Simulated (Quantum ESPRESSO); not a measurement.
# Monolayer H-MoTe2: surface electronic structure, part 2 of 10

Wanted: the bands by layer, the work function or ionisation potential, and valence spectra of monolayer H-MoTe2.

Measurements to set the runs against:
- Band energy, valence band maximum at K minus valence band top at Gamma: 0.615 eV (ARPES (He I, 21.2 eV); pristine exfoliated monolayer, measured at 30-40 K). “Direct Measurement of the Electronic Structure and band gap nature of atomic-layer-thick 2H-MoTe2”, 2020, arxiv:2001.05894.
- Spin–orbit splitting, valence band spin splitting at K: 212 meV (ARPES, Gaussian fit of EDC; pristine exfoliated monolayer, measured at 30-40 K). “Direct Measurement of the Electronic Structure and band gap nature of atomic-layer-thick 2H-MoTe2”, 2020, arxiv:2001.05894.

Quantum ESPRESSO 7.5; DFT, PBE, plane waves, ultrasoft GBRV pseudopotentials, scalar-relativistic (the session's first sound run).

So far, gap on the k-mesh (eV): step 2 (the crystal that the slab is cut from: self-consistent run) 0.704.

## Step 3: The crystal that the slab is cut from: levels for the DOS

The levels for the density of states are solved on the fixed potential, without another SCF cycle.

nscf.in

```
&control
  calculation = 'nscf'
  prefix = 'pes'
  outdir = './tmp'
  pseudo_dir = './pp'
  verbosity = 'high'
/
&system
  ibrav = 0
  nat = 6
  ntyp = 2
  ecutwfc = 40.0
  ecutrho = 200.0
  occupations = 'smearing'
  nbnd = 38
  smearing = 'fd'
  degauss = 0.00147
/
&electrons
  conv_thr = 6e-09
  mixing_beta = 0.5
  electron_maxstep = 120
  diago_full_acc = .true.
/
ATOMIC_SPECIES
Te 127.6000 te_pbe_v1.uspp.F.UPF
Mo 95.9500 mo_pbe_v1.uspp.F.UPF
CELL_PARAMETERS angstrom
 3.518200000 0.000000000 0.000000000
 -1.759100000 3.046850576 0.000000000
 0.000000000 0.000000000 13.973600000
ATOMIC_POSITIONS crystal
Te 0.666666667 0.333333333 0.379000000
Te 0.333333333 0.666666667 0.879000000
Te 0.666666667 0.333333333 0.121000000
Te 0.333333333 0.666666667 0.621000000
Mo 0.666666667 0.333333333 0.750000000
Mo 0.333333333 0.666666667 0.250000000
K_POINTS automatic
12 12 4 0 0 0
```

Started as:

```console
$ OMP_NUM_THREADS=1 mpirun -n 8 pw.x -nk 8 -in nscf.in > nscf.out
```

The log of the run:

```text
[banner, memory and clock lines left out]
Program PWSCF v.7.5 starts

          URL

     Atomic positions and unit cell read from directory:
     ./tmp/pes.save/

     Message from routine setup:
     using ibrav=0 with symmetry is DISCOURAGED, use correct ibrav instead

     G-vector sticks info

     bravais-lattice index     =            0
     lattice parameter (alat)  =       6.6484  a.u.
     unit-cell volume          =    1010.8264 (a.u.)^3
     number of atoms/cell      =            6
     number of atomic types    =            2
     number of electrons       =        52.00
     number of Kohn-Sham states=           38
     kinetic-energy cutoff     =      40.0000  Ry
     charge density cutoff     =     200.0000  Ry
     Exchange-correlation= SLA  PW   PBE  PBE
                           (   1   4   3   4   0   0   0)

     celldm(1)=   6.648434  celldm(2)=   0.000000  celldm(3)=   0.000000
     celldm(4)=   0.000000  celldm(5)=   0.000000  celldm(6)=   0.000000

     crystal axes: (cart. coord. in units of alat)
               a(1) = (   1.000000   0.000000   0.000000 )
               a(2) = (  -0.500000   0.866025   0.000000 )
               a(3) = (   0.000000   0.000000   3.971804 )

     reciprocal axes: (cart. coord. in units 2 pi/alat)
               b(1) = (  1.000000  0.577350 -0.000000 )
               b(2) = (  0.000000  1.154701  0.000000 )
               b(3) = (  0.000000 -0.000000  0.251775 )

     PseudoPot. # 1 for Te read from file:
     ./pp/te_pbe_v1.uspp.F.UPF
     Pseudo is Ultrasoft + core correction, Zval =  6.0
     Generated by new atomic code, or converted to UPF format
     Using radial grid of  891 points,  5 beta functions with:
                l(1) =   0
                l(2) =   0
                l(3) =   1
                l(4) =   1
                l(5) =   2
     Q(r) pseudized with  6 coefficients,  rinner =    1.800   1.800   1.800
                                                       1.800   1.800

     PseudoPot. # 2 for Mo read from file:
     ./pp/mo_pbe_v1.uspp.F.UPF
     Pseudo is Ultrasoft + core correction, Zval = 14.0
     Generated by new atomic code, or converted to UPF format
     Using radial grid of  889 points,  6 beta functions with:
                l(1) =   0
                l(2) =   0
                l(3) =   1
                l(4) =   1
                l(5) =   2
                l(6) =   2
     Q(r) pseudized with  6 coefficients,  rinner =    1.000   1.000   1.000
                                                       1.000   1.000

     atomic species   valence    mass     pseudopotential
     Te                6.00   127.60000     Te( 1.00)
     Mo               14.00    95.95000     Mo( 1.00)

     24 Sym. Ops., with inversion, found (12 have fractional translation)

                                    s                        frac. trans.

      isym =  1     identity

 cryst.   s( 1) = (     1          0          0      )
                  (     0          1          0      )
                  (     0          0          1      )

 cart.    s( 1) = (  1.0000000 -0.0000000  0.0000000 )
                  (  0.0000000  1.0000000  0.0000000 )
                  (  0.0000000  0.0000000  1.0000000 )

      isym =  2     180 deg rotation - cart. axis [0,0,1]

 cryst.   s( 2) = (    -1          0          0      )    f =(  0.0000000 )
                  (     0         -1          0      )       (  0.0000000 )
                  (     0          0          1      )       (  0.5000000 )

 cart.    s( 2) = ( -1.0000000  0.0000000  0.0000000 )    f =( -0.0000000 )
                  (  0.0000000 -1.0000000  0.0000000 )       (  0.0000000 )
                  (  0.0000000  0.0000000  1.0000000 )       (  1.9859019 )

      isym =  3     180 deg rotation - cart. axis [0,1,0]

 cryst.   s( 3) = (    -1          0          0      )    f =( -0.0000000 )
                  (     1          1          0      )       (  0.0000000 )
                  (     0          0         -1      )       (  0.5000000 )

 cart.    s( 3) = ( -1.0000000 -0.0000000  0.0000000 )    f =( -0.0000000 )
                  (  0.0000000  1.0000000  0.0000000 )       (  0.0000000 )
                  (  0.0000000  0.0000000 -1.0000000 )       (  1.9859019 )

      isym =  4     180 deg rotation - cart. axis [1,0,0]

 cryst.   s( 4) = (     1          0          0      )
                  (    -1         -1          0      )
                  (     0          0         -1      )

 cart.    s( 4) = (  1.0000000  0.0000000  0.0000000 )
                  (  0.0000000 -1.0000000  0.0000000 )
                  (  0.0000000  0.0000000 -1.0000000 )

      isym =  5      60 deg rotation - cryst. axis [0,0,1]

 cryst.   s( 5) = (     1          1          0      )    f =( -0.0000000 )
                  (    -1          0          0      )       (  0.0000000 )
                  (     0          0          1      )       (  0.5000000 )

 cart.    s( 5) = (  0.5000000 -0.8660254  0.0000000 )    f =( -0.0000000 )
                  (  0.8660254  0.5000000  0.0000000 )       (  0.0000000 )
                  (  0.0000000  0.0000000  1.0000000 )       (  1.9859019 )

      isym =  6      60 deg rotation - cryst. axis [0,0,-1]

 cryst.   s( 6) = (     0         -1          0      )    f =( -0.0000000 )
                  (     1          1          0      )       (  0.0000000 )
                  (     0          0          1      )       (  0.5000000 )

 cart.    s( 6) = (  0.5000000  0.8660254  0.0000000 )    f =( -0.0000000 )
                  ( -0.8660254  0.5000000  0.0000000 )       (  0.0000000 )
                  (  0.0000000  0.0000000  1.0000000 )       (  1.9859019 )

      isym =  7     120 deg rotation - cryst. axis [0,0,1]

 cryst.   s( 7) = (     0          1          0      )
                  (    -1         -1          0      )
                  (     0          0          1      )

 cart.    s( 7) = ( -0.5000000 -0.8660254  0.0000000 )
                  (  0.8660254 -0.5000000  0.0000000 )
                  (  0.0000000  0.0000000  1.0000000 )

      isym =  8     120 deg rotation - cryst. axis [0,0,-1]

 cryst.   s( 8) = (    -1         -1          0      )
                  (     1          0          0      )
                  (     0          0          1      )

 cart.    s( 8) = ( -0.5000000  0.8660254  0.0000000 )
                  ( -0.8660254 -0.5000000  0.0000000 )
                  (  0.0000000  0.0000000  1.0000000 )

      isym =  9     180 deg rotation - cryst. axis [1,-1,0]

 cryst.   s( 9) = (     0         -1          0      )    f =(  0.0000000 )
[...]
13.4499  13.4499  15.8006  16.2455  17.2781  17.6589

     occupation numbers
     1.0000   1.0000   1.0000   1.0000   1.0000   1.0000   1.0000   1.0000
     1.0000   1.0000   1.0000   1.0000   1.0000   1.0000   1.0000   1.0000
     1.0000   1.0000   1.0000   1.0000   1.0000   1.0000   1.0000   1.0000
     1.0000   1.0000   0.0000   0.0000   0.0000   0.0000   0.0000   0.0000
     0.0000   0.0000   0.0000   0.0000   0.0000   0.0000

          k = 0.0000 0.0000 0.0629 (  4361 PWs)   bands (ev):

   -50.7727 -50.7727 -24.9353 -24.9353 -24.8077 -24.8077 -24.8076 -24.8076
    -2.9514  -2.7367  -2.0297  -1.6877   4.3005   5.1534   7.3302   8.2546
     8.2546   8.2636   8.2636   8.7012   9.0414   9.0414   9.0674   9.0674
     9.8888  10.1094  12.9929  12.9929  13.0588  13.0588  13.2495  13.2495
    13.4211  13.4211  15.9182  16.2170  17.4348  17.7390

     occupation numbers
     1.0000   1.0000   1.0000   1.0000   1.0000   1.0000   1.0000   1.0000
     1.0000   1.0000   1.0000   1.0000   1.0000   1.0000   1.0000   1.0000
     1.0000   1.0000   1.0000   1.0000   1.0000   1.0000   1.0000   1.0000
     1.0000   1.0000   0.0000   0.0000   0.0000   0.0000   0.0000   0.0000
     0.0000   0.0000   0.0000   0.0000   0.0000   0.0000

          k = 0.0000 0.0000-0.1259 (  4350 PWs)   bands (ev):

[...]
13.3453  13.3453  16.1118  16.1118  17.9357  17.9357

     occupation numbers
[...]
0.0000   0.0000   0.0000   0.0000   0.0000   0.0000

          k = 0.0000 0.0962 0.0000 (  4341 PWs)   bands (ev):

[...]
13.2251  13.2582  16.2501  16.6978  17.2756  18.1399

     occupation numbers
[...]
0.0000   0.0000   0.0000   0.0000   0.0000   0.0000

          k = 0.0000 0.0962 0.0629 (  4345 PWs)   bands (ev):

[...]
13.2302  13.2538  16.3780  16.6748  17.3914  18.2015

     occupation numbers
[...]
0.0000   0.0000   0.0000   0.0000   0.0000   0.0000

          k = 0.0000 0.0962-0.1259 (  4350 PWs)   bands (ev):

[...]
13.2424  13.2424  16.5802  16.5802  17.8402  17.8402

     occupation numbers
[...]
0.0000   0.0000   0.0000   0.0000   0.0000   0.0000

          k = 0.0000 0.1925 0.0000 (  4343 PWs)   bands (ev):

[...]
13.1547  13.4749  16.4890  17.1684  17.7504  17.8743

     occupation numbers
[...]
0.0000   0.0000   0.0000   0.0000   0.0000   0.0000

          k = 0.0000 0.1925 0.0629 (  4334 PWs)   bands (ev):

[...]
13.2305  13.4430  16.6278  17.1339  17.6719  17.7073

     occupation numbers
[...]
0.0000   0.0000   0.0000   0.0000   0.0000   0.0000

          k = 0.0000 0.1925-0.1259 (  4326 PWs)   bands (ev):

[...]
occupation numbers
[...]
k = 0.0000 0.2887 0.0000 (  4332 PWs)   bands (ev):

[...]
occupation numbers
[...]
k = 0.0000 0.2887 0.0629 (  4306 PWs)   bands (ev):

[...]
occupation numbers
[...]
k = 0.0000 0.2887-0.1259 (  4320 PWs)   bands (ev):

[...]
occupation numbers
[...]
k = 0.0000 0.3849 0.0000 (  4300 PWs)   bands (ev):

[...]
occupation numbers
[...]
k = 0.0000 0.3849 0.0629 (  4302 PWs)   bands (ev):

[...]
occupation numbers
[...]
k = 0.0000 0.3849-0.1259 (  4314 PWs)   bands (ev):

[...]
occupation numbers
[...]
k = 0.0000 0.4811 0.0000 (  4320 PWs)   bands (ev):

[...]
occupation numbers
[...]
k = 0.0000 0.4811 0.0629 (  4314 PWs)   bands (ev):

[...]
k = 0.0000 0.4811-0.1259 (  4308 PWs)   bands (ev):

[...]
k = 0.0000-0.5774 0.0000 (  4330 PWs)   bands (ev):

[...]
k = 0.0000-0.5774 0.0629 (  4322 PWs)   bands (ev):

[...]
k = 0.0000-0.5774-0.1259 (  4328 PWs)   bands (ev):

[...]
k = 0.0833 0.1443 0.0000 (  4345 PWs)   bands (ev):

[...]
k = 0.0833 0.1443 0.0629 (  4343 PWs)   bands (ev):

[...]
k = 0.0833 0.1443-0.1259 (  4324 PWs)   bands (ev):

[...]
k = 0.0833 0.2406 0.0000 (  4332 PWs)   bands (ev):

[...]
k = 0.0833 0.2406 0.0629 (  4318 PWs)   bands (ev):

[...]
k = 0.0833 0.2406-0.1259 (  4312 PWs)   bands (ev):

[...]
k = 0.0833 0.3368-0.1259 (  4306 PWs)   bands (ev):

[...]
k = 0.0833 0.4330-0.1259 (  4314 PWs)   bands (ev):

[...]
k = 0.0833 0.5292-0.1259 (  4316 PWs)   bands (ev):

[...]
k = 0.1667 0.2887-0.1259 (  4306 PWs)   bands (ev):

[...]
k = 0.1667 0.3849-0.1259 (  4314 PWs)   bands (ev):

[...]
k = 0.1667 0.4811-0.1259 (  4318 PWs)   bands (ev):

[...]
k = 0.1667 0.5774 0.0000 (  4310 PWs)   bands (ev):

[...]
k = 0.1667 0.5774 0.0629 (  4311 PWs)   bands (ev):

[...]
k = 0.1667 0.5774-0.1259 (  4324 PWs)   bands (ev):

[...]
k = 0.2500 0.4330 0.0000 (  4315 PWs)   bands (ev):

[...]
k = 0.2500 0.4330 0.0629 (  4315 PWs)   bands (ev):

[...]
occupation numbers
[...]
k = 0.2500 0.4330-0.1259 (  4308 PWs)   bands (ev):

[...]
occupation numbers
[...]
k = 0.2500 0.5292 0.0000 (  4313 PWs)   bands (ev):

[...]
occupation numbers
[...]
k = 0.2500 0.5292 0.0629 (  4321 PWs)   bands (ev):

[...]
occupation numbers
[...]
k = 0.2500 0.5292-0.1259 (  4314 PWs)   bands (ev):

[...]
13.7000  13.7000  15.0873  15.0873  16.1434  16.1434

     occupation numbers
[...]
0.0000   0.0000   0.0000   0.0000   0.0000   0.0000

          k = 0.3333 0.5774 0.0000 (  4347 PWs)   bands (ev):

[...]
13.9662  13.9662  14.2170  15.2897  15.2897  15.9523

     occupation numbers
[...]
0.0000   0.0000   0.0000   0.0000   0.0000   0.0000

          k = 0.3333 0.5774 0.0629 (  4317 PWs)   bands (ev):

[...]
13.8317  13.8317  14.4735  15.5577  15.5577  15.6442

     occupation numbers
[...]
0.0000   0.0000   0.0000   0.0000   0.0000   0.0000

          k = 0.3333 0.5774-0.1259 (  4296 PWs)   bands (ev):

   -50.7617 -50.7617 -24.9067 -24.9067 -24.9040 -24.9040 -24.8899 -24.8899
    -0.4718  -0.4718  -0.2602  -0.2602   5.2648   5.2648   5.3974   5.3974
     6.0242   6.0242   6.4358   6.4358   7.3175   7.3175   8.0820   8.0820
     9.8982   9.8982  11.0844  11.0844  11.6576  11.6576  12.4617  12.4617
    13.7152  13.7152  15.0396  15.0396  15.8741  15.8741

     occupation numbers
     1.0000   1.0000   1.0000   1.0000   1.0000   1.0000   1.0000   1.0000
     1.0000   1.0000   1.0000   1.0000   1.0000   1.0000   1.0000   1.0000
     1.0000   1.0000   1.0000   1.0000   1.0000   1.0000   1.0000   1.0000
     1.0000   1.0000   0.0000   0.0000   0.0000   0.0000   0.0000   0.0000
     0.0000   0.0000   0.0000   0.0000   0.0000   0.0000

     the Fermi energy is    10.4645 ev
     (compare with:    10.4582 eV, computed in scf)

     XML data file, pseudopotentials, collected wavefunctions

                                        0.00s GPU  (     478 calls)
```

Run time: 29 s. Hardware: 8 MPI ranks of Arm Neoverse V1, shared host; 3.9 min of CPU time.

(Continued in part 3 of 10.)

[Logs are printed without paths, hosts, clocks, repeated set-up lines and the standing remarks that a program may print on its own settings, such as how far it seeks lower states.]

[Hosts, paths, dates, database ids (printed as entryN), source tags and the programs' standing remarks are cut or masked in the printed files.]

[Maps of the electrostatic potential energy from the unnamed code leave out the sawtooth potential of an applied field or a dipole correction, so their vacuum need not be flat; work functions include it.]
